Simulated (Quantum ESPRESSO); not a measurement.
## BN: band edges against volume

How do the gap and the masses of BN follow its volume? The cell was relaxed beforehand at this level; its volume lies 1.5 % under that of the starting entry.

Main program and level: Quantum ESPRESSO 7.5; DFT PBEsol, scalar-relativistic, plane waves, GBRV ultrasoft pseudopotentials.

### Step 1. The structure

It takes space group F-43m (No. 216, cubic). The conventional cell has a = 3.607 Å, b = 3.607 Å, c = 3.607 Å, α = 90.00°, β = 90.00°, γ = 90.00°. Nearest to B lie 4 N at 1.56 Å. Nearest to N lie 4 B at 1.56 Å. Farther neighbours and most contacts between anions are not listed.

Structure file:

```cif
data_structure
_symmetry_space_group_name_H-M 'P 1'
_symmetry_Int_Tables_number 1
_cell_length_a 2.5508
_cell_length_b 2.5508
_cell_length_c 2.5508
_cell_angle_alpha 60.000
_cell_angle_beta 60.000
_cell_angle_gamma 60.000
_cell_volume 11.74
loop_
_atom_site_label
_atom_site_type_symbol
_atom_site_fract_x
_atom_site_fract_y
_atom_site_fract_z
_atom_site_occupancy
B1 B 0.00000 0.00000 0.00000 1
N2 N 0.25000 0.25000 0.25000 1
```

### Step 2. Ground state

The ground state of the cell from which the strained cells are made.

scf.in reads:

```
&CONTROL
  calculation = 'scf'
  prefix      = 'x'
  outdir      = './tmp'
  pseudo_dir  = './pseudo'
  tprnfor     = .true.
  tstress     = .true.
/
&SYSTEM
  ibrav       = 0
  nat         = 2
  ntyp        = 2
  ecutwfc     = 45.0
  ecutrho     = 270.0
  occupations = 'fixed'
  nbnd        = 6
/
&ELECTRONS
  conv_thr         = 1.0d-12
  mixing_beta      = 0.7
  electron_maxstep = 100
/
ATOMIC_SPECIES
 B      10.8100  B.upf
 N      14.0070  N.upf
CELL_PARAMETERS angstrom
     0.000000000    1.803680610    1.803680610
     1.803680610    0.000000000    1.803680610
     1.803680610    1.803680610    0.000000000
ATOMIC_POSITIONS crystal
 B      0.000000000   0.000000000   0.000000000
 N      0.250000000   0.250000000   0.250000000
K_POINTS automatic
 8 8 8 0 0 0
```

Started as:

```
OMP_NUM_THREADS=1 mpirun -n 3 pw.x -nk 3 -in scf.in > scf.out
```

What it wrote:

```text
Program PWSCF v.7.5

     This program is part of the open-source Quantum ESPRESSO suite
     for quantum simulation of materials; please cite
         "P. Giannozzi et al., J. Phys.:Condens. Matter 21 395502 (2009);
         "P. Giannozzi et al., J. Phys.:Condens. Matter 29 465901 (2017);
         "P. Giannozzi et al., J. Chem. Phys. 152 154105 (2020);
     in publications or presentations arising from this work. More details at

     Message from routine setup:
[...]
Total force =     0.000000     Total SCF correction =     0.000000

     Computing stress (Cartesian axis) and pressure

          total   stress  (Ry/bohr**3)                   (kbar)     P=        0.23
[...]
0.00000000   0.00000159  -0.00000000            0.00        0.23       -0.00
  -0.00000000  -0.00000000   0.00000159           -0.00       -0.00        0.23

     Writing all to output data dir ./tmp/x.save/ :
     XML data file, charge density, pseudopotentials, collected wavefunctions

   JOB DONE.
[key lines of the parts left out:]
!    total energy              =     -26.64809740 Ry
convergence has been achieved in  11 iterations
```

Elapsed: 2.5 s, on 3 MPI ranks of Intel Xeon at 2.80GHz (Skylake/Cascade Lake), shared host; peak memory 0.08 GiB.

A gap read on the k-mesh alone can miss the band edges.

This step gave:

```
free energy                  : -362.5658 eV
energy per atom              : -181.2829 eV
volume per atom              : 5.868 Å³
pressure                     : 0.02300 GPa
gap on the ground-state mesh : 4.291 eV
```

At this level the gap is 4.29 eV on the k-mesh of the self-consistent run, which can miss the band edges.

### Step 3. Cell, V/V0 = 1

The unstrained member of the series.

Changes to scf.in since step 2:

```diff
@@ -14,7 +14,8 @@
   ecutrho     = 270.0
-  occupations = 'fixed'
-  nbnd        = 6
+  occupations = 'smearing'
+  smearing    = 'gaussian'
+  degauss     = 0.001
 /
 &ELECTRONS
-  conv_thr         = 1.0d-12
+  conv_thr         = 1.0d-10
   mixing_beta      = 0.7
```

What it wrote:

```text
[banner, memory and clock lines left out]
Program PWSCF v.7.5

     Message from routine setup:
     using ibrav=0 with symmetry is DISCOURAGED, use correct ibrav instead

     G-vector sticks info

     bravais-lattice index     =            0
     lattice parameter (alat)  =       4.8203  a.u.
     unit-cell volume          =      79.1964 (a.u.)^3
     number of atoms/cell      =            2
     number of atomic types    =            2
[...]
Total force =     0.000000     Total SCF correction =     0.000000

     Computing stress (Cartesian axis) and pressure

          total   stress  (Ry/bohr**3)                   (kbar)     P=        0.23
   0.00000155   0.00000000   0.00000000            0.23        0.00        0.00
   0.00000000   0.00000155  -0.00000000            0.00        0.23       -0.00
  -0.00000000  -0.00000000   0.00000155           -0.00       -0.00        0.23

     XML data file, charge density, pseudopotentials, collected wavefunctions
[key lines of the parts left out:]
!    total energy              =     -26.64809740 Ry
the Fermi energy is    14.8955 ev
convergence has been achieved in   8 iterations
```

The job ended after 2 s (3 MPI ranks; peak memory 0.08 GiB; 5.4 s of CPU time).

The pressure is 0.02 GPa.

The run ends at a pressure of 0.02 GPa.

### Step 4. Band edges, V/V0 = 1

Central differences along 13 directions give the curvature at each extremum. Two step lengths are used, which the caption names.

bands.in reads:

```
&CONTROL
  verbosity = 'high'
  calculation = 'bands'
  prefix      = 'x'
  outdir      = './tmp'
  pseudo_dir  = './pseudo'
/
&SYSTEM
  nbnd = 12
  ibrav       = 0
  nat         = 2
  ntyp        = 2
  ecutwfc     = 45.0
  ecutrho     = 270.0
  occupations = 'smearing'
  smearing    = 'gaussian'
  degauss     = 0.001
/
&ELECTRONS
  diago_full_acc = .true.
  diago_thr_init = 1.0d-9
  conv_thr         = 1.0d-10
  mixing_beta      = 0.7
  electron_maxstep = 100
/
ATOMIC_SPECIES
 B      10.8100  B.upf
 N      14.0070  N.upf
CELL_PARAMETERS angstrom
     0.000000000    1.803680610    1.803680610
     1.803680610    0.000000000    1.803680610
     1.803680610    1.803680610    0.000000000
ATOMIC_POSITIONS crystal
 B      0.000000000   0.000000000   0.000000000
 N      0.250000000   0.250000000   0.250000000
K_POINTS crystal
 106
   0.000000000 -0.500000000 -0.500000000 1
   0.000000000 -0.488517413 -0.488517413 1
   0.011482587 -0.500000000 -0.488517413 1
   0.011482587 -0.488517413 -0.500000000 1
   0.008119415 -0.491880585 -0.483761169 1
  -0.008119415 -0.491880585 -0.500000000 1
   0.008119415 -0.483761169 -0.491880585 1
  -0.008119415 -0.500000000 -0.491880585 1
      [... 98 more points cut here ...]
```

Started as:

```
OMP_NUM_THREADS=1 mpirun -n 3 pw.x -nk 3 -in bands.in > bands.out
```

What it wrote:

```text
[banner, memory and clock lines left out]
Program PWSCF v.7.5

     Atomic positions and unit cell read from directory:
     ./tmp/x.save/

     Message from routine setup:
     using ibrav=0 with symmetry is DISCOURAGED, use correct ibrav instead

     G-vector sticks info

     bravais-lattice index     =            0
     lattice parameter (alat)  =       4.8203  a.u.
     unit-cell volume          =      79.1964 (a.u.)^3
     number of atoms/cell      =            2
     number of atomic types    =            2
     number of electrons       =         8.00
[...]
31.9690  38.5271  44.8104  44.8104

          k =-0.7071 0.0162-0.0000 (   398 PWs)   bands (ev):

    -3.3995   2.2253   6.2477   6.2502  15.5429  20.3723  29.2168  29.2290
    31.9692  38.5121  44.7501  44.7886

          k =-0.7071 0.0000 0.0162 (   398 PWs)   bands (ev):

    -3.3995   2.2253   6.2477   6.2502  15.5429  20.3723  29.2168  29.2290
    31.9692  38.5121  44.7501  44.7886

     [... levels at further points cut ...]
          k = 0.0070-0.0070-0.0070 (   411 PWs)   bands (ev):

    -9.0864  11.2166  11.2282  11.2282  20.0347  20.0349  20.0349  21.6367
    35.8509  38.7862  38.7862  39.4050

     XML data file, pseudopotentials, collected wavefunctions
```

It took 3.2 s on 3 MPI ranks; peak memory 0.08 GiB; 8.9 s of CPU time.

Principal masses from central differences at 0.008 and 0.03 1/Å; none where several bands meet, where no mass tensor could be fitted or where the gap at the point is too small for a parabola; 0.04 and 0.08 1/Å away from Γ, extrapolated to zero step, since the plane-wave count jumps with k. Band extrema:

```tsv
band	point	k1	k2	k3	valleys in the zone	degeneracy	E - E_VBM (eV)	direct gap there (eV)	m1 (m_e)	m2 (m_e)	m3 (m_e)	DOS mass of one valley (m_e)	conductivity mass (m_e)	non-parabolicity (1/eV)
conduction	X	0	-0.5	-0.5	3	1	4.291	9.264	0.295	0.295	0.894	0.427	0.379	-
valence	Γ	0	0	0	1	3	0	8.8	-	-	-	-	-	-
```

The gap is 4.291 eV.

### Step 5. Cell, V/V0 = 0.98

The volume is imposed; shape and ions relax where symmetry leaves them free.

The cell differs from the one that the last finished run ended in (a 2.551 → 2.534 Å, b 2.551 → 2.534 Å, c 2.551 → 2.534 Å).

Changes to scf.in since step 3:

```diff
@@ -27,5 +27,5 @@
 CELL_PARAMETERS angstrom
-     0.000000000    1.803680610    1.803680610
-     1.803680610    0.000000000    1.803680610
-     1.803680610    1.803680610    0.000000000
+     0.000000000    1.791575006    1.791575006
+     1.791575006    0.000000000    1.791575006
+     1.791575006    1.791575006    0.000000000
 ATOMIC_POSITIONS crystal
```

Started as:

```
OMP_NUM_THREADS=1 mpirun -n 3 pw.x -nk 3 -in scf.in > scf.out
```

What it wrote:

```text
[banner, memory and clock lines left out]
Program PWSCF v.7.5

     Message from routine setup:
     using ibrav=0 with symmetry is DISCOURAGED, use correct ibrav instead

     G-vector sticks info

     bravais-lattice index     =            0
     lattice parameter (alat)  =       4.7879  a.u.
     unit-cell volume          =      77.6125 (a.u.)^3
     number of atoms/cell      =            2
     number of atomic types    =            2
[...]
Total force =     0.000000     Total SCF correction =     0.000000

     Computing stress (Cartesian axis) and pressure

          total   stress  (Ry/bohr**3)                   (kbar)     P=       81.00
   0.00055066   0.00000000  -0.00000000           81.00        0.00       -0.00
   0.00000000   0.00055066   0.00000000            0.00       81.00        0.00
   0.00000000   0.00000000   0.00055066            0.00        0.00       81.00

     XML data file, charge density, pseudopotentials, collected wavefunctions
[key lines of the parts left out:]
!    total energy              =     -26.64765463 Ry
the Fermi energy is    15.3318 ev
convergence has been achieved in   8 iterations
```

It took 2.2 s on 3 MPI ranks; peak memory 0.15 GiB.

The pressure is 8.10 GPa.

The run ends at a pressure of 8.10 GPa.

### Step 6. Band edges, V/V0 = 0.98

bands.in reads:

```
&CONTROL
  verbosity = 'high'
  calculation = 'bands'
  prefix      = 'x'
  outdir      = './tmp'
  pseudo_dir  = './pseudo'
/
&SYSTEM
  nbnd = 12
  ibrav       = 0
  nat         = 2
  ntyp        = 2
  ecutwfc     = 45.0
  ecutrho     = 270.0
  occupations = 'smearing'
  smearing    = 'gaussian'
  degauss     = 0.001
/
&ELECTRONS
  diago_full_acc = .true.
  diago_thr_init = 1.0d-9
  conv_thr         = 1.0d-10
  mixing_beta      = 0.7
  electron_maxstep = 100
/
ATOMIC_SPECIES
 B      10.8100  B.upf
 N      14.0070  N.upf
CELL_PARAMETERS angstrom
     0.000000000    1.791575006    1.791575006
     1.791575006    0.000000000    1.791575006
     1.791575006    1.791575006    0.000000000
ATOMIC_POSITIONS crystal
 B      0.000000000   0.000000000   0.000000000
 N      0.250000000   0.250000000   0.250000000
K_POINTS crystal
 106
   0.000000000  0.500000000  0.500000000 1
   0.000000000  0.511405521  0.511405521 1
   0.011405521  0.500000000  0.511405521 1
   0.011405521  0.511405521  0.500000000 1
   0.008064921  0.508064921  0.516129842 1
  -0.008064921  0.508064921  0.500000000 1
   0.008064921  0.516129842  0.508064921 1
  -0.008064921  0.500000000  0.508064921 1
      [... 98 more points cut here ...]
```

Started as:

```
OMP_NUM_THREADS=1 mpirun -n 3 pw.x -nk 3 -in bands.in > bands.out
```

What it wrote:

```text
[banner, memory and clock lines left out]
Program PWSCF v.7.5

     Atomic positions and unit cell read from directory:
     ./tmp/x.save/

     Message from routine setup:
     using ibrav=0 with symmetry is DISCOURAGED, use correct ibrav instead

     G-vector sticks info

     bravais-lattice index     =            0
     lattice parameter (alat)  =       4.7879  a.u.
     unit-cell volume          =      77.6125 (a.u.)^3
     number of atoms/cell      =            2
     number of atomic types    =            2
     number of electrons       =         8.00
[...]
32.6489  39.2970  45.5058  45.5058

          k = 0.7071 0.0161-0.0000 (   388 PWs)   bands (ev):

    -3.1793   2.4196   6.4750   6.4776  15.8926  20.8122  29.8577  29.8701
    32.6487  39.2815  45.4450  45.4840

          k = 0.7071 0.0000 0.0161 (   388 PWs)   bands (ev):

    -3.1793   2.4196   6.4750   6.4776  15.8926  20.8122  29.8577  29.8701
    32.6487  39.2815  45.4450  45.4840

     [... levels at further points cut ...]
          k = 0.0070-0.0070-0.0070 (   411 PWs)   bands (ev):

    -8.9913  11.5453  11.5568  11.5568  20.4586  20.4586  20.4588  22.2935
    36.5586  39.3634  39.3634  39.9912

     XML data file, pseudopotentials, collected wavefunctions
```

Elapsed: 4.4 s, on 3 MPI ranks; peak memory 0.15 GiB; 12 s of CPU time.

Principal masses from central differences at 0.008 and 0.03 1/Å; none where several bands meet, where no mass tensor could be fitted or where the gap at the point is too small for a parabola; 0.04 and 0.08 1/Å away from Γ, extrapolated to zero step, since the plane-wave count jumps with k. Band extrema:

```tsv
band	point	k1	k2	k3	valleys in the zone	degeneracy	E - E_VBM (eV)	direct gap there (eV)	m1 (m_e)	m2 (m_e)	m3 (m_e)	DOS mass of one valley (m_e)	conductivity mass (m_e)	non-parabolicity (1/eV)
conduction	X	0	0.5	0.5	3	1	4.312	9.386	0.293	0.293	0.879	0.422	0.376	-
valence	Γ	0	0	0	1	3	0	8.895	-	-	-	-	-	-
```

The gap is 4.312 eV, +21 meV against the first member of the series.

### Step 7. Cell, V/V0 = 1.02

The cell differs from the one that the last finished run ended in (a 2.534 → 2.568 Å, b 2.534 → 2.568 Å, c 2.534 → 2.568 Å).

Changes to scf.in since step 5:

```diff
@@ -27,5 +27,5 @@
 CELL_PARAMETERS angstrom
-     0.000000000    1.791575006    1.791575006
-     1.791575006    0.000000000    1.791575006
-     1.791575006    1.791575006    0.000000000
+     0.000000000    1.815625863    1.815625863
+     1.815625863    0.000000000    1.815625863
+     1.815625863    1.815625863    0.000000000
 ATOMIC_POSITIONS crystal
```

Started as:

```
OMP_NUM_THREADS=1 mpirun -n 3 pw.x -nk 3 -in scf.in > scf.out
```

What it wrote:

```text
[banner, memory and clock lines left out]
Program PWSCF v.7.5

     Message from routine setup:
     using ibrav=0 with symmetry is DISCOURAGED, use correct ibrav instead

     G-vector sticks info

     bravais-lattice index     =            0
     lattice parameter (alat)  =       4.8522  a.u.
     unit-cell volume          =      80.7803 (a.u.)^3
     number of atoms/cell      =            2
     number of atomic types    =            2
[...]
Total force =     0.000000     Total SCF correction =     0.000000

     Computing stress (Cartesian axis) and pressure

          total   stress  (Ry/bohr**3)                   (kbar)     P=      -73.40
  -0.00049897  -0.00000000   0.00000000          -73.40       -0.00        0.00
  -0.00000000  -0.00049897  -0.00000000           -0.00      -73.40       -0.00
   0.00000000  -0.00000000  -0.00049897            0.00       -0.00      -73.40

     XML data file, charge density, pseudopotentials, collected wavefunctions
[key lines of the parts left out:]
!    total energy              =     -26.64771038 Ry
the Fermi energy is    14.4745 ev
convergence has been achieved in   8 iterations
```

It took 2.5 s on 3 MPI ranks; peak memory 0.15 GiB; 6.7 s of CPU time.

The pressure is -7.34 GPa.

The run ends at a pressure of -7.34 GPa.

### Step 8. Band edges, V/V0 = 1.02

bands.in reads:

```
&CONTROL
  verbosity = 'high'
  calculation = 'bands'
  prefix      = 'x'
  outdir      = './tmp'
  pseudo_dir  = './pseudo'
/
&SYSTEM
  nbnd = 12
  ibrav       = 0
  nat         = 2
  ntyp        = 2
  ecutwfc     = 45.0
  ecutrho     = 270.0
  occupations = 'smearing'
  smearing    = 'gaussian'
  degauss     = 0.001
/
&ELECTRONS
  diago_full_acc = .true.
  diago_thr_init = 1.0d-9
  conv_thr         = 1.0d-10
  mixing_beta      = 0.7
  electron_maxstep = 100
/
ATOMIC_SPECIES
 B      10.8100  B.upf
 N      14.0070  N.upf
CELL_PARAMETERS angstrom
     0.000000000    1.815625863    1.815625863
     1.815625863    0.000000000    1.815625863
     1.815625863    1.815625863    0.000000000
ATOMIC_POSITIONS crystal
 B      0.000000000   0.000000000   0.000000000
 N      0.250000000   0.250000000   0.250000000
K_POINTS crystal
 106
   0.000000000  0.500000000  0.500000000 1
   0.000000000  0.511558633  0.511558633 1
   0.011558633  0.500000000  0.511558633 1
   0.011558633  0.511558633  0.500000000 1
   0.008173188  0.508173188  0.516346376 1
  -0.008173188  0.508173188  0.500000000 1
   0.008173188  0.516346376  0.508173188 1
  -0.008173188  0.500000000  0.508173188 1
      [... 98 more points cut here ...]
```

Started as:

```
OMP_NUM_THREADS=1 mpirun -n 3 pw.x -nk 3 -in bands.in > bands.out
```

What it wrote:

```text
[banner, memory and clock lines left out]
Program PWSCF v.7.5

     Atomic positions and unit cell read from directory:
     ./tmp/x.save/

     Message from routine setup:
     using ibrav=0 with symmetry is DISCOURAGED, use correct ibrav instead

     G-vector sticks info

     bravais-lattice index     =            0
     lattice parameter (alat)  =       4.8522  a.u.
     unit-cell volume          =      80.7803 (a.u.)^3
     number of atoms/cell      =            2
     number of atomic types    =            2
     number of electrons       =         8.00
[...]
31.3153  37.7849  44.1383  44.1383

          k = 0.7071 0.0163-0.0000 (   412 PWs)   bands (ev):

    -3.6122   2.0378   6.0286   6.0309  15.2052  19.9460  28.5981  28.6103
    31.3156  37.7703  44.0785  44.1166

          k = 0.7071-0.0000 0.0163 (   412 PWs)   bands (ev):

    -3.6122   2.0378   6.0286   6.0309  15.2052  19.9460  28.5981  28.6103
    31.3156  37.7703  44.0785  44.1166

     [... levels at further points cut ...]
          k = 0.0071-0.0071-0.0071 (   411 PWs)   bands (ev):

    -9.1778  10.8999  10.9115  10.9115  19.6246  19.6252  19.6252  21.0022
    35.1664  38.2283  38.2283  38.8383

     XML data file, pseudopotentials, collected wavefunctions
```

Wall time 3.6 s (3 MPI ranks); peak memory 0.15 GiB.

Principal masses from central differences at 0.008 and 0.03 1/Å; none where several bands meet, where no mass tensor could be fitted or where the gap at the point is too small for a parabola; 0.04 and 0.08 1/Å away from Γ, extrapolated to zero step, since the plane-wave count jumps with k. Band extrema:

```tsv
band	point	k1	k2	k3	valleys in the zone	degeneracy	E - E_VBM (eV)	direct gap there (eV)	m1 (m_e)	m2 (m_e)	m3 (m_e)	DOS mass of one valley (m_e)	conductivity mass (m_e)	non-parabolicity (1/eV)
conduction	X	0	0.5	0.5	3	1	4.27	9.146	0.295	0.295	0.894	0.427	0.38	-
valence	Γ	0	0	0	1	3	0	8.707	-	-	-	-	-	-
```

The gap is 4.270 eV, -21 meV against the first member of the series.

### Step 9. Cell, V/V0 = 0.96

The cell differs from the one that the last finished run ended in (a 2.568 → 2.516 Å, b 2.568 → 2.516 Å, c 2.568 → 2.516 Å).

Changes to scf.in since step 7:

```diff
@@ -27,5 +27,5 @@
 CELL_PARAMETERS angstrom
-     0.000000000    1.815625863    1.815625863
-     1.815625863    0.000000000    1.815625863
-     1.815625863    1.815625863    0.000000000
+     0.000000000    1.779303559    1.779303559
+     1.779303559    0.000000000    1.779303559
+     1.779303559    1.779303559    0.000000000
 ATOMIC_POSITIONS crystal
```

Started as:

```
OMP_NUM_THREADS=1 mpirun -n 3 pw.x -nk 3 -in scf.in > scf.out
```

What it wrote:

```text
[banner, memory and clock lines left out]
Program PWSCF v.7.5

     Message from routine setup:
     using ibrav=0 with symmetry is DISCOURAGED, use correct ibrav instead

     G-vector sticks info

     bravais-lattice index     =            0
     lattice parameter (alat)  =       4.7551  a.u.
     unit-cell volume          =      76.0286 (a.u.)^3
     number of atoms/cell      =            2
     number of atomic types    =            2
[...]
Total force =     0.000000     Total SCF correction =     0.000000

     Computing stress (Cartesian axis) and pressure

          total   stress  (Ry/bohr**3)                   (kbar)     P=      169.67
   0.00115340   0.00000000   0.00000000          169.67        0.00        0.00
   0.00000000   0.00115340  -0.00000000            0.00      169.67       -0.00
   0.00000000   0.00000000   0.00115340            0.00        0.00      169.67

     XML data file, charge density, pseudopotentials, collected wavefunctions
[key lines of the parts left out:]
!    total energy              =     -26.64630111 Ry
the Fermi energy is    15.7842 ev
convergence has been achieved in   8 iterations
```

Wall time 2.4 s (3 MPI ranks); peak memory 0.16 GiB; 6.3 s of CPU time.

The pressure is 16.97 GPa.

The run ends at a pressure of 16.97 GPa.

(Part 1 of 3 ends here.)

[Launcher and loader lines and one remark on files are left out of these logs.]

[Logs are printed without paths, hosts, clocks, repeated set-up lines and the standing remarks that a program may print on its own settings, such as how far it seeks lower states.]

[Hosts, paths, dates, database ids (printed as entryN), source tags and the programs' standing remarks are cut or masked in the printed files.]
